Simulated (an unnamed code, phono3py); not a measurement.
## Scattering channels in CeO2 (Fm-3m), one at a time

Aim: with force constants in hand, see how mesh, solver, isotopes and boundaries change the conductivity of CeO2.

What experiment has found for this phase:
- thermal conductivity 10.8 W/m/K near room temperature (given in “Predicting the lattice thermal conductivity of solids by solving the Boltzmann transport equation: AFLOW - AAPL an automated, accurate and efficient framework”, 2017, arXiv:1611.05481)

Calculated with the unnamed code and phono3py 4.10.0; DFT r2SCAN, scalar-relativistic, plane waves, PAW, in the first sound run; inputs show where later runs differ.

### Step 1. The structure

Symmetry: Fm-3m, No. 225, cubic system. Conventional cell: a = 5.437 Å, b = 5.437 Å, c = 5.437 Å, α = 90.00°, β = 90.00°, γ = 90.00°. Ce has 8 O at 2.35 Å nearest. O has 4 Ce at 2.35 Å nearest. Farther neighbours, and contacts between anions beyond the nearest, are not listed.

### Step 2. Where the constants come from

File input.yaml:

```yaml
crystal:
  lattice:
    - [0.0, 2.7187077437, 2.7187077437]
    - [2.7187077437, 0.0, 2.7187077437]
    - [2.7187077437, 2.7187077437, 0.0]
  atoms:
    - { symbol: Ce, position: [0.0, 0.0, 0.0] }
    - { symbol: O, position: [0.25, 0.25, 0.25] }
    - { symbol: O, position: [0.75, 0.75, 0.75] }
kpoints:
  mp_grid: { grid: [6, 6, 6] }
hamiltonian:
  xc: r2scan
scf:
  occupations: { method: fixed }
output:
  eigenvalues: true
phonons:
  method: fd
  dielectric: true
  qmesh: [6, 6, 6]
  temperatures: { t_max: 1000, t_step: 50 }
  qpath:
    path:
      - [[0.0, 0.0, 0.0], [0.5, 0.0, 0.5], [0.5, 0.25, 0.75], [0.375, 0.375, 0.75], [0.0, 0.0, 0.0], [0.5, 0.5, 0.5], [0.625, 0.25, 0.625], [0.5, 0.25, 0.75], [0.5, 0.5, 0.5], [0.375, 0.375, 0.75]]
      - [[0.625, 0.25, 0.625], [0.5, 0.0, 0.5]]
    npoints: 10
  third_order: { supercell: [3, 3, 3], pair_cutoff: 4.608 }
  lattice_thermal_conductivity:
    qmesh: [19, 19, 19]
    temperatures: [100.0, 150.0, 200.0, 300.0, 400.0, 500.0, 600.0, 800.0]
    isotope_mass_variance:
      - { species: Ce, variance: 2.25e-05 }
      - { species: O, variance: 3.359e-05 }
    solution: relaxation_time
```

The run is started by

```console
dft run input.yaml --threads 18 --pin off --max-ram 92160MiB --backend cuda --events-out ev --progress --plain --runs-dir out
```

Elapsed: 6.5 min, on 1 × NVIDIA GB200 with 18 threads of Arm Neoverse V2, shared host; peak memory 2.2 GiB.

Numbers from this step:

| Item | Value |
| --- | --- |
| highest frequency | 581.5 cm⁻¹ |
| κ at 300 K (relaxation time) | 12.55 W/m/K |
| dipole term | run |
| third-order blocks | 2139 |

### Step 3. Relaxation-time solution

The base run: each mode relaxes on its own with natural isotopes, and rates are split into normal and umklapp parts.

This step: DFT r2SCAN, scalar-relativistic, plane waves, PAW; phono3py on the unnamed code's force constants (phono3py 4.10.0).

File phono3py.yaml:

```yaml
phono3py:
  version: "4.10.0"
  frequency_unit_conversion_factor: 15.633302
  symmetry_tolerance: 1.00000e-05

physical_unit:
  atomic_mass: "AMU"
  length: "angstrom"

space_group:
  type: "Fm-3m"
  number: 225
  Hall_symbol: "-F 4 2 3"

primitive_matrix:
- [  1.000000000000000,  0.000000000000000,  0.000000000000000 ]
- [  0.000000000000000,  1.000000000000000,  0.000000000000000 ]
- [  0.000000000000000,  0.000000000000000,  1.000000000000000 ]

supercell_matrix:
- [   3,   0,   0 ]
- [   0,   3,   0 ]
- [   0,   0,   3 ]

# [primitive_cell block left out]
unit_cell:
  lattice:
  - [     0.000000000000000,     2.718707743700000,     2.718707743700000 ] # a
  - [     2.718707743700000,     0.000000000000000,     2.718707743700000 ] # b
  - [     2.718707743700000,     2.718707743700000,     0.000000000000000 ] # c
  points:
  - symbol: Ce # 1
    coordinates: [  0.000000000000000,  0.000000000000000,  0.000000000000000 ]
    mass: 140.116000
    reduced_to: 1
  - symbol: O # 2
    coordinates: [  0.250000000000000,  0.250000000000000,  0.250000000000000 ]
    mass: 15.999000
    reduced_to: 2
  - symbol: O # 3
    coordinates: [  0.750000000000000,  0.750000000000000,  0.750000000000000 ]
    mass: 15.999000
    reduced_to: 3

# [supercell block left out]
phonon_supercell_matrix:
- [   6,   0,   0 ]
- [   0,   6,   0 ]
- [   0,   0,   6 ]

# [phonon_primitive_cell block left out]
# [phonon_supercell block left out]
nac:
  born_effective_charge:
  - # 1 (Ce)
    - [  5.727580120160703,  0.000000000000000,  0.000000000000000 ]
    - [  0.000000000000000,  5.727580120160703,  0.000000000000000 ]
    - [  0.000000000000000,  0.000000000000000,  5.727580120160703 ]
  - # 2 (O)
    - [ -2.863790060080352,  0.000000000000000,  0.000000000000000 ]
    - [  0.000000000000000, -2.863790060080352,  0.000000000000000 ]
    - [  0.000000000000000,  0.000000000000000, -2.863790060080352 ]
  - # 3 (O)
    - [ -2.863790060080352,  0.000000000000000,  0.000000000000000 ]
    - [  0.000000000000000, -2.863790060080352,  0.000000000000000 ]
    - [  0.000000000000000,  0.000000000000000, -2.863790060080352 ]
  dielectric_constant:
    - [  6.927728555990936,  0.000000000000000,  0.000000000000000 ]
    - [  0.000000000000000,  6.927728555990935,  0.000000000000000 ]
    - [  0.000000000000000,  0.000000000000000,  6.927728555990935 ]
  unit_conversion_factor: 14.399645
```

The run is started by

```console
phono3py phono3py.yaml --mesh 19 19 19 --br --isotope --nu --ts 100 150 200 300 400 500 600 800
```

The program printed:

```text
Rust backend (phonors) using rayon (8 threads).
Running in phono3py.load mode.
Spglib version 2.8.0
----------------------------- General settings -----------------------------
Run mode: conductivity-RTA
HDF5 data compression filter: gzip
Crystal structure was read from "phono3py.yaml".
Supercell (dim): [3 3 3]
Phonon supercell (dim-fc2): [6 6 6]
Primitive matrix:
  [1. 0. 0.]
  [0. 1. 0.]
  [0. 0. 1.]
Spacegroup: Fm-3m (225)
Use -v option to watch primitive cell, unit cell, and supercell structures.
NAC parameters were read from "phono3py.yaml".
fc3 was read from "fc3.hdf5".
fc2 was read from "fc2.hdf5".
----------------------------- Force constants ------------------------------
Max drift of fc3: 0.00050000 (xxz) 0.00050000 (xxz) 0.00050000 (xzx)
Max drift of fc2: 0.00220000 (zz) 0.00220000 (zz)
--------------------------- Calculation settings ---------------------------
Non-analytical term correction (NAC): True
NAC unit conversion factor:  14.39964
BZ integration: Tetrahedron-method
Temperature:  100.0  150.0  200.0  300.0  400.0 ... 800.0
Cutoff frequency: 0.01
Mesh sampling: [ 19 19 19 ]
Generating grid system ... [ 19 19 19 ]
fc3-r2q-transformation over three atoms: True
========================== Warning ==========================
 Phonon frequency of band index 1 at Gamma is calculated to be 0.082543.
 But this frequency is forced to be zero.
=============================================================
========================== Warning ==========================
 Phonon frequency of band index 2 at Gamma is calculated to be 0.082543.
 But this frequency is forced to be zero.
=============================================================
========================== Warning ==========================
 Phonon frequency of band index 3 at Gamma is calculated to be 0.082543.
 But this frequency is forced to be zero.
=============================================================
--------------------------- Phonon calculations ----------------------------
Use NAC by Gonze et al. (no real space sum in current implementation)
  PRB 50, 13035(R) (1994), PRB 55, 10355 (1997)
  G-cutoff distance: 1.21, Number of G-points: 307, Lambda: 0.33
Running harmonic phonon calculations...
-------------------- Lattice thermal conductivity (RTA) --------------------
Running heat capacity calculations...
Running velocity calculations...
Running isotope scattering calculations with tetrahedron method...
======================= Grid point 0 (1/220) =======================
q-point: ( 0.00  0.00  0.00)
Boundary mean free path (millimeter): 1000.000
Mass variance parameters: 2.25e-05 3.36e-05 3.36e-05
Number of triplets: 220
Frequency     group velocity (x, y, z)     |gv|
   0.083   (   0.000    0.000    0.000)    0.000
   0.083   (   0.000    0.000    0.000)    0.000
   0.083   (   0.000    0.000    0.000)    0.000
   8.014   (   0.000    0.000    0.000)    0.000
   8.014   (   0.000    0.000    0.000)    0.000
   8.014   (   0.000    0.000    0.000)    0.000
  13.057   (   0.000    0.000    0.000)    0.000
  13.057   (   0.000    0.000    0.000)    0.000
  13.057   (   0.000    0.000    0.000)    0.000
======================= Grid point 1 (2/220) =======================
q-point: ( 0.05  0.00  0.00)
Boundary mean free path (millimeter): 1000.000
Mass variance parameters: 2.25e-05 3.36e-05 3.36e-05
Number of triplets: 670
Frequency     group velocity (x, y, z)     |gv|
   0.643   ( -21.481   21.481   21.481)   37.206
   0.643   ( -21.481   21.481   21.481)   37.206
   1.023   ( -34.704   34.704   34.704)   60.109
   8.040   (  -1.793    1.793    1.793)    3.105
   8.040   (  -1.793    1.793    1.793)    3.105
  13.025   (   2.157   -2.157   -2.157)    3.737
  13.025   (   2.157   -2.157   -2.157)    3.737
[...]
[217 grid points left out]
======================= Grid point 1647 (220/220) =======================
q-point: (-0.26  0.47  0.21)
Boundary mean free path (millimeter): 1000.000
Mass variance parameters: 2.25e-05 3.36e-05 3.36e-05
Number of triplets: 1810
Frequency     group velocity (x, y, z)     |gv|
[...]
5.525   (  -3.402   10.783    0.000)   11.307
   5.686   (  -0.606   28.562    0.000)   28.568
   5.756   (   7.949  -18.222   -0.000)   19.881
   6.089   ( -21.322  -19.908   -0.000)   29.171
  10.553   (   1.275   51.013    0.000)   51.029
  11.050   (  -2.712  -47.714   -0.000)   47.790
  14.040   (   2.527    2.796    0.000)    3.769
  16.926   (   2.686   -1.775   -0.000)    3.219
=================== End of collection of collisions ===================
----------- Thermal conductivity (W/m-k) with tetrahedron method -----------
#  T(K)        xx         yy         zz         yz         xz         xy
  100.0      41.799     41.799     41.799      0.000     -0.000     -0.000
  150.0      24.958     24.958     24.958      0.000     -0.000     -0.000
  200.0      18.222     18.222     18.222      0.000     -0.000     -0.000
  300.0      11.991     11.991     11.991      0.000     -0.000     -0.000
  400.0       8.968      8.968      8.968      0.000     -0.000     -0.000
  500.0       7.168      7.168      7.168      0.000     -0.000     -0.000
  600.0       5.971      5.971      5.971      0.000     -0.000     -0.000
  800.0       4.477      4.477      4.477      0.000     -0.000     -0.000

Thermal conductivity related properties were written into
"kappa-m191919.hdf5".
Summary of calculation was written in "phono3py.yaml".
```

Elapsed: 85 s, on 8 threads of Arm Neoverse V1, shared host; peak memory 0.17 GiB; 11 min of CPU time.

This step gave:

```
κ at 300 K                                       : 11.99 W/m/K
κ xx, yy, zz at 300 K                            : 11.99, 11.99, 11.99 W/m/K
normal share of three-phonon scattering at 300 K : 0.48
```

W/m/K. Kappa, by row:

```tsv
T (K)	xx	yy	zz	yz	xz	xy
100	41.8	41.8	41.8	0	0	0
150	24.96	24.96	24.96	0	0	0
200	18.22	18.22	18.22	0	0	0
300	11.99	11.99	11.99	0	0	0
400	8.968	8.968	8.968	0	0	0
500	7.168	7.168	7.168	0	0	0
600	5.971	5.971	5.971	0	0	0
800	4.477	4.477	4.477	0	0	0
```

Lattice thermal conductivity, xx against temperature:

```tsv
temperature (K)	lattice thermal conductivity, xx (W/m/K)
100	41.8
150	25.0
200	18.2
300	12.0
400	8.97
500	7.17
600	5.97
800	4.48
```

Mean scattering rate at 300 K against frequency:

```tsv
frequency (THz)	normal (1/ps)	umklapp (1/ps)
0.36	0.0112	0.0012
1.09	0.0438	0.0123
1.82	0.0895	0.0333
2.54	0.128	0.0671
3.27	0.123	0.116
4.00	0.136	0.175
4.73	0.249	0.248
5.45	0.346	0.366
6.18	0.417	0.506
6.91	0.526	0.634
7.63	0.567	0.573
8.36	0.518	0.546
9.09	0.666	0.738
9.82	0.793	0.96
10.54	0.939	0.944
11.27	0.815	1.03
12.00	0.704	0.992
12.72	0.818	0.887
13.45	0.738	1.01
14.18	0.529	1.03
14.90	-	-
15.63	1.75	2.06
16.36	1.69	1.94
17.09	1.55	2.76
```

The base value at 300 K is 12.0 W/(m K).

The lattice thermal conductivity, xx is 12.0 W/m/K at 300 K, going as T^-1.0 above 200 K.

### Step 4. Two programs, one set of constants

This step: DFT r2SCAN, scalar-relativistic, plane waves, PAW (unnamed code).

The unnamed code's figure includes its coherence part. Comparison, by row:

```tsv
T (K)	unnamed-code RTA (W/m/K)	phono3py RTA (W/m/K)	difference (%)
100	42.68	41.8	-2.06
150	25.53	24.96	-2.23
200	18.77	18.22	-2.93
300	12.55	11.99	-4.46
400	9.535	8.968	-5.95
500	7.743	7.168	-7.43
600	6.551	5.971	-8.85
800	5.062	4.477	-11.56
```

### Step 5. Without isotopes, third order supercell 3×3×3, supercell 6×6×6

Leaving out the isotope term shows how much the natural mass disorder scatters.

This step: DFT r2SCAN, scalar-relativistic, plane waves, PAW; phono3py on the unnamed code's force constants (phono3py 4.10.0).

phono3py.yaml is that of step 3.

The run is started by

```console
phono3py phono3py.yaml --mesh 19 19 19 --br --ts 100 150 200 300 400 500 600 800
```

The program printed:

```text
[banner, memory and clock lines left out]
Rust backend (phonors) using rayon (8 threads).
Running in phono3py.load mode.
Spglib version 2.8.0
----------------------------- General settings -----------------------------
Run mode: conductivity-RTA
HDF5 data compression filter: gzip
Crystal structure was read from "phono3py.yaml".
Supercell (dim): [3 3 3]
Phonon supercell (dim-fc2): [6 6 6]
Primitive matrix:
  [1. 0. 0.]
  [0. 1. 0.]
  [0. 0. 1.]
Spacegroup: Fm-3m (225)
Use -v option to watch primitive cell, unit cell, and supercell structures.
NAC parameters were read from "phono3py.yaml".
fc3 was read from "fc3.hdf5".
fc2 was read from "fc2.hdf5".
----------------------------- Force constants ------------------------------
Max drift of fc3: 0.00050000 (xxz) 0.00050000 (xxz) 0.00050000 (xzx)
Max drift of fc2: 0.00220000 (zz) 0.00220000 (zz)
--------------------------- Calculation settings ---------------------------
Non-analytical term correction (NAC): True
NAC unit conversion factor:  14.39964
BZ integration: Tetrahedron-method
Temperature:  100.0  150.0  200.0  300.0  400.0 ... 800.0
Cutoff frequency: 0.01
Mesh sampling: [ 19 19 19 ]
Generating grid system ... [ 19 19 19 ]
fc3-r2q-transformation over three atoms: True
========================== Warning ==========================
 Phonon frequency of band index 1 at Gamma is calculated to be 0.082543.
 But this frequency is forced to be zero.
========================== Warning ==========================
 Phonon frequency of band index 2 at Gamma is calculated to be 0.082543.
 But this frequency is forced to be zero.
========================== Warning ==========================
 Phonon frequency of band index 3 at Gamma is calculated to be 0.082543.
 But this frequency is forced to be zero.
--------------------------- Phonon calculations ----------------------------
  PRB 50, 13035(R) (1994), PRB 55, 10355 (1997)
  G-cutoff distance: 1.21, Number of G-points: 307, Lambda: 0.33
Running harmonic phonon calculations...
-------------------- Lattice thermal conductivity (RTA) --------------------
Running heat capacity calculations...
Running velocity calculations...
======================= Grid point 0 (1/220) =======================
q-point: ( 0.00  0.00  0.00)
Boundary mean free path (millimeter): 1000.000
Number of triplets: 220
Frequency     group velocity (x, y, z)     |gv|
   0.083   (   0.000    0.000    0.000)    0.000
   0.083   (   0.000    0.000    0.000)    0.000
   0.083   (   0.000    0.000    0.000)    0.000
   8.014   (   0.000    0.000    0.000)    0.000
   8.014   (   0.000    0.000    0.000)    0.000
   8.014   (   0.000    0.000    0.000)    0.000
  13.057   (   0.000    0.000    0.000)    0.000
  13.057   (   0.000    0.000    0.000)    0.000
  13.057   (   0.000    0.000    0.000)    0.000
======================= Grid point 1 (2/220) =======================
q-point: ( 0.05  0.00  0.00)
Boundary mean free path (millimeter): 1000.000
Number of triplets: 670
Frequency     group velocity (x, y, z)     |gv|
   0.643   ( -21.481   21.481   21.481)   37.206
   0.643   ( -21.481   21.481   21.481)   37.206
   1.023   ( -34.704   34.704   34.704)   60.109
   8.040   (  -1.793    1.793    1.793)    3.105
   8.040   (  -1.793    1.793    1.793)    3.105
  13.025   (   2.157   -2.157   -2.157)    3.737
  13.025   (   2.157   -2.157   -2.157)    3.737
[...]
[217 grid points left out]
======================= Grid point 1647 (220/220) =======================
q-point: (-0.26  0.47  0.21)
Boundary mean free path (millimeter): 1000.000
Number of triplets: 1810
Frequency     group velocity (x, y, z)     |gv|
[...]
5.525   (  -3.402   10.783    0.000)   11.307
   5.686   (  -0.606   28.562    0.000)   28.568
   5.756   (   7.949  -18.222   -0.000)   19.881
   6.089   ( -21.322  -19.908   -0.000)   29.171
  10.553   (   1.275   51.013    0.000)   51.029
  11.050   (  -2.712  -47.714   -0.000)   47.790
  14.040   (   2.527    2.796    0.000)    3.769
  16.926   (   2.686   -1.775   -0.000)    3.219
=================== End of collection of collisions ===================
----------- Thermal conductivity (W/m-k) with tetrahedron method -----------
#  T(K)        xx         yy         zz         yz         xz         xy
  100.0      42.084     42.084     42.084      0.000     -0.000     -0.000
  150.0      25.046     25.046     25.046      0.000     -0.000     -0.000
  200.0      18.266     18.266     18.266      0.000     -0.000     -0.000
  300.0      12.010     12.010     12.010      0.000     -0.000     -0.000
  400.0       8.978      8.978      8.978      0.000     -0.000     -0.000
  500.0       7.174      7.174      7.174      0.000     -0.000     -0.000
  600.0       5.975      5.975      5.975      0.000     -0.000     -0.000
  800.0       4.479      4.479      4.479      0.000     -0.000     -0.000

Thermal conductivity related properties were written into
"kappa-m191919.hdf5".
Summary of calculation was written in "phono3py.yaml".
```

Run time: 82 s. Hardware: 8 threads; peak memory 0.17 GiB.

Read from the output:

| Property | Result |
| --- | --- |
| κ at 300 K | 12.01 W/m/K |
| κ xx, yy, zz at 300 K | 12.01, 12.01, 12.01 W/m/K |

W/m/K. Kappa, by row:

```tsv
T (K)	xx	yy	zz	yz	xz	xy
100	42.08	42.08	42.08	0	0	0
150	25.05	25.05	25.05	0	0	0
200	18.27	18.27	18.27	0	0	0
300	12.01	12.01	12.01	0	0	0
400	8.978	8.978	8.978	0	0	0
500	7.174	7.174	7.174	0	0	0
600	5.975	5.975	5.975	0	0	0
800	4.479	4.479	4.479	0	0	0
```

Nothing changes, since the natural mass variance of these elements is zero or negligible.

(Continued in part 2 of 6.)

[Long decimals in the printed logs are rounded to 6 places.]

[Logs are printed without paths, hosts, clocks, repeated set-up lines and the standing remarks that a program may print on its own settings, such as how far it seeks lower states.]

[Hosts, paths, dates, database ids (printed as entryN), source tags and the programs' standing remarks are cut or masked in the printed files.]

[Where the starting crystal was built by hand or by swapping elements, it need not be the compound's stable phase.]

[A step with changed settings may run another functional than the one named; its input shows which.]

[Pressures of single members of a volume series are the stress at the run's cutoff; with an incomplete basis they can lie off −dE/dV of the same runs, and they are not shown converged.]
